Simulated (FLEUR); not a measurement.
Entries from a set of simulations; values are calculated unless marked as measured.

```cif
data_niago2
_symmetry_space_group_name_H-M 'P6_3/mmc'
_symmetry_Int_Tables_number 194
_cell_length_a 2.9992
_cell_length_b 2.9992
_cell_length_c 12.3151
_cell_angle_alpha 90.000
_cell_angle_beta 90.000
_cell_angle_gamma 120.000
_cell_volume 95.93
loop_
_atom_site_label
_atom_site_type_symbol
_atom_site_symmetry_multiplicity
_atom_site_Wyckoff_symbol
_atom_site_fract_x
_atom_site_fract_y
_atom_site_fract_z
_atom_site_occupancy
Ni1 Ni 2 a 0.00000 0.00000 0.50000 1
Ag1 Ag 2 c 0.66667 0.33333 0.75000 1
O1 O 4 f 0.33333 0.66667 0.41806 1
_calc_subject 'Magnetic state of NiAgO2 from several starts'
_calc_method 'PBE with U = 6 eV on Ni d; all-electron FLAPW, Dirac cores, scalar-relativistic bands'
_calc_program 'FLEUR MaX-R8.1'
_calc_settings_of_one_run 'kmax 4.4 1/bohr, gmax 13.2 1/bohr, muffin tin radii Ni: 2.36, Ag: 2.48, O: 1.33 bohr, lmax Ni: [8, 6], Ag: [10, 8], O: [6, 4], hist occupations, smearing width 0.05 eV, mixer Anderson, mixing 0.05, max iterations 120, stop 0.0001 me/bohr³, collinear spin, 10×10×2 k-mesh, double counting FLL, mesh matched on, starting moments 2 2 0 0 0 0 0 0 μB'
_calc_cost '3 runs, 11 min in all on 4 MPI ranks of Intel Xeon Platinum 8259CL at 2.50GHz (Skylake/Cascade Lake), shared host (the runs of this entry)'
_calc_notes 'The run is spin-polarised, with a total moment of 2.00 μB a cell. Only 3 starts were tried; other patterns of signs, canted and longer-period orders were not.'
_calc_lowest_state_found 'ferromagnetic (initial ferro ++)'
_calc_largest_site_spin_moment '1.46 μB'
_calc_next_finished_state 'antiferromagnetic, 19.3 meV a seeded atom higher'
_calc_spinless_run_over_the_lowest_under_a_u_no_clean_measure_of_the_moments '1062 meV a seeded atom'
```

[Logs and program files are shortened in this print: banners, set-up blocks, solver, clock and traceback lines can be left out without a mark of their own.]

[Logs are printed without paths, hosts, clocks, repeated set-up lines and the standing remarks that a program may print on its own settings, such as how far it seeks lower states.]

[Hosts, paths, dates, database ids (printed as entryN), source tags and the programs' standing remarks are cut or masked in the printed files.]

[Where a cell is said to come from a database of computed structures, the database is the Materials Project.]
